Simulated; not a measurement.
Computed results, one entry a study.

## Te2Pt (Moncheite, P-3m1): phonons and vibrational spectra

The structure is trigonal, space group P-3m1 (No. 164). The conventional cell has a = 4.044 Å, b = 4.044 Å, c = 5.138 Å, α = 90.00°, β = 90.00°, γ = 120.00°. Nearest to Te lie 3 Pt at 2.70 Å. Pt has 6 Te at 2.70 Å nearest. Farther neighbours and most contacts between anions are not listed.

```xyz
3
Lattice="4.0443 0.0000 0.0000 -2.0221 3.5025 0.0000 0.0000 0.0000 5.1382" Properties=species:S:1:pos:R:3 pbc="T T T"
Te    0.0000    2.3350    1.3460
Te    2.0221    1.1675    3.7922
Pt    0.0000    0.0000    0.0000
```

```yaml
method: DFT PBEsol, scalar-relativistic, plane waves, PAW; PAW set soft_1
program: unnamed code
settings_of_one_run: cutoff 420 eV, 15×15×10 k-mesh, Methfessel-Paxton occupations, smearing width 0.2 eV, PAW set soft 1
cost: 4 runs, 6.8 min in all on 4 threads of AMD EPYC (Zen 3), shared host (the runs of this entry)
notes: The database entry behind the starting cell differs from later determinations by our own check (about 0.4 % short, ideal inner coordinate). With no gap, or one that is small against the smearing, the frequencies hang on the k mesh and the smearing, most of all near Kohn anomalies. Spin-orbit coupling is left out, which can matter for the heavy elements here. The PAW files were made for PBE and serve the other functionals too. These are harmonic frequencies at zero temperature: anharmonic shifts, linewidths and thermal expansion are left out.
space_group_after_relaxation_within_0p01_a: P-3m1
volume_per_atom: 24.3 Å³
electronic_character: no gap on this mesh
highest_optical_mode_at_the_zone_centre_no_lo_to_term: 170 cm⁻¹
lowest_optical_zone_centre_mode: 105 cm⁻¹
imaginary_modes_at_gamma_the_only_wavevector_solved: none
```

The structure is stable against zone-centre distortions, since no mode there is imaginary; other wavevectors were not solved, so zone-boundary instabilities are untested. The optical modes at Γ span 105 to 170 cm⁻¹.

[Logs are printed without paths, hosts, clocks, repeated set-up lines and the standing remarks that a program may print on its own settings, such as how far it seeks lower states.]

[Hosts, paths, dates, database ids (printed as entryN), source tags and the programs' standing remarks are cut or masked in the printed files.]
